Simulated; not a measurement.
Entries from a set of simulations; values are calculated unless marked as measured.

## MgTe (Fm-3m): from the cell to its phonons

The structure is cubic, space group Fm-3m (No. 225). Conventional cell: a = 5.846 Å, b = 5.846 Å, c = 5.846 Å, α = 90.00°, β = 90.00°, γ = 90.00°. Nearest to Mg lie 6 Te at 2.92 Å. Nearest to Te lie 6 Mg at 2.92 Å. Farther neighbours and most contacts between anions are not listed.

```yaml
method: DFT LDA, scalar-relativistic, plane waves, PAW; PAW set soft_1
program: unnamed code
settings_of_one_run: cutoff 420 eV, 12×12×12 k-mesh, 4×4×4 q-mesh, fixed occupations, PAW set soft 1
cost: 4 runs, 4.5 min in all on 4 threads of Arm Neoverse V2, shared host (the runs of this entry)
notes: Spin-orbit coupling is left out, which can matter for the heavy elements here. The PAW files were made for PBE and serve the other functionals too. With the macroscopic field of the longitudinal modes the top of the zone-centre spectrum lies at 253 cm⁻¹, against 161 cm⁻¹ without it. These are harmonic frequencies at zero temperature: anharmonic shifts, linewidths and thermal expansion are left out.
space_group_after_relaxation_within_0p01_a: Fm-3m
volume_per_atom: 25.0 Å³
gap_on_the_k_mesh: 0.388 eV
highest_optical_mode_at_the_zone_centre_no_lo_to_term: 161 cm⁻¹
top_of_the_zone_centre_spectrum_with_the_field: 253 cm⁻¹
lowest_optical_zone_centre_mode: 161 cm⁻¹
mean_high_frequency_dielectric_constant: 8.95
mean_static_dielectric_constant: 22.2
largest_born_charge_third_of_the_trace: 2.67 e
lowest_mode_on_the_q_mesh_acoustic_modes_at_gamma_apart: 39.7 cm⁻¹
highest_frequency_on_the_path_or_at_a_solved_wavevector: 285 cm⁻¹
zero_point_energy_per_atom: 24.8 meV
heat_capacity_at_300_k: 23.9 J/(mol atoms K)
vibrational_entropy_at_300_k: 39.7 J/(mol atoms K)
debye_temperature_second_moment: 273 K
imaginary_modes_on_the_4x4x4_q_mesh: none
```

The structure is a minimum as far as tested: no mode is imaginary at the 8 irreducible wavevectors of the 4×4×4 mesh, and the softest away from the acoustic zeros lies at 40 cm⁻¹. Without the field, the optical modes at Γ form one degenerate level at 161 cm⁻¹.

[Logs are printed without paths, hosts, clocks, repeated set-up lines and the standing remarks that a program may print on its own settings, such as how far it seeks lower states.]

[Hosts, paths, dates, database ids (printed as entryN), source tags and the programs' standing remarks are cut or masked in the printed files.]
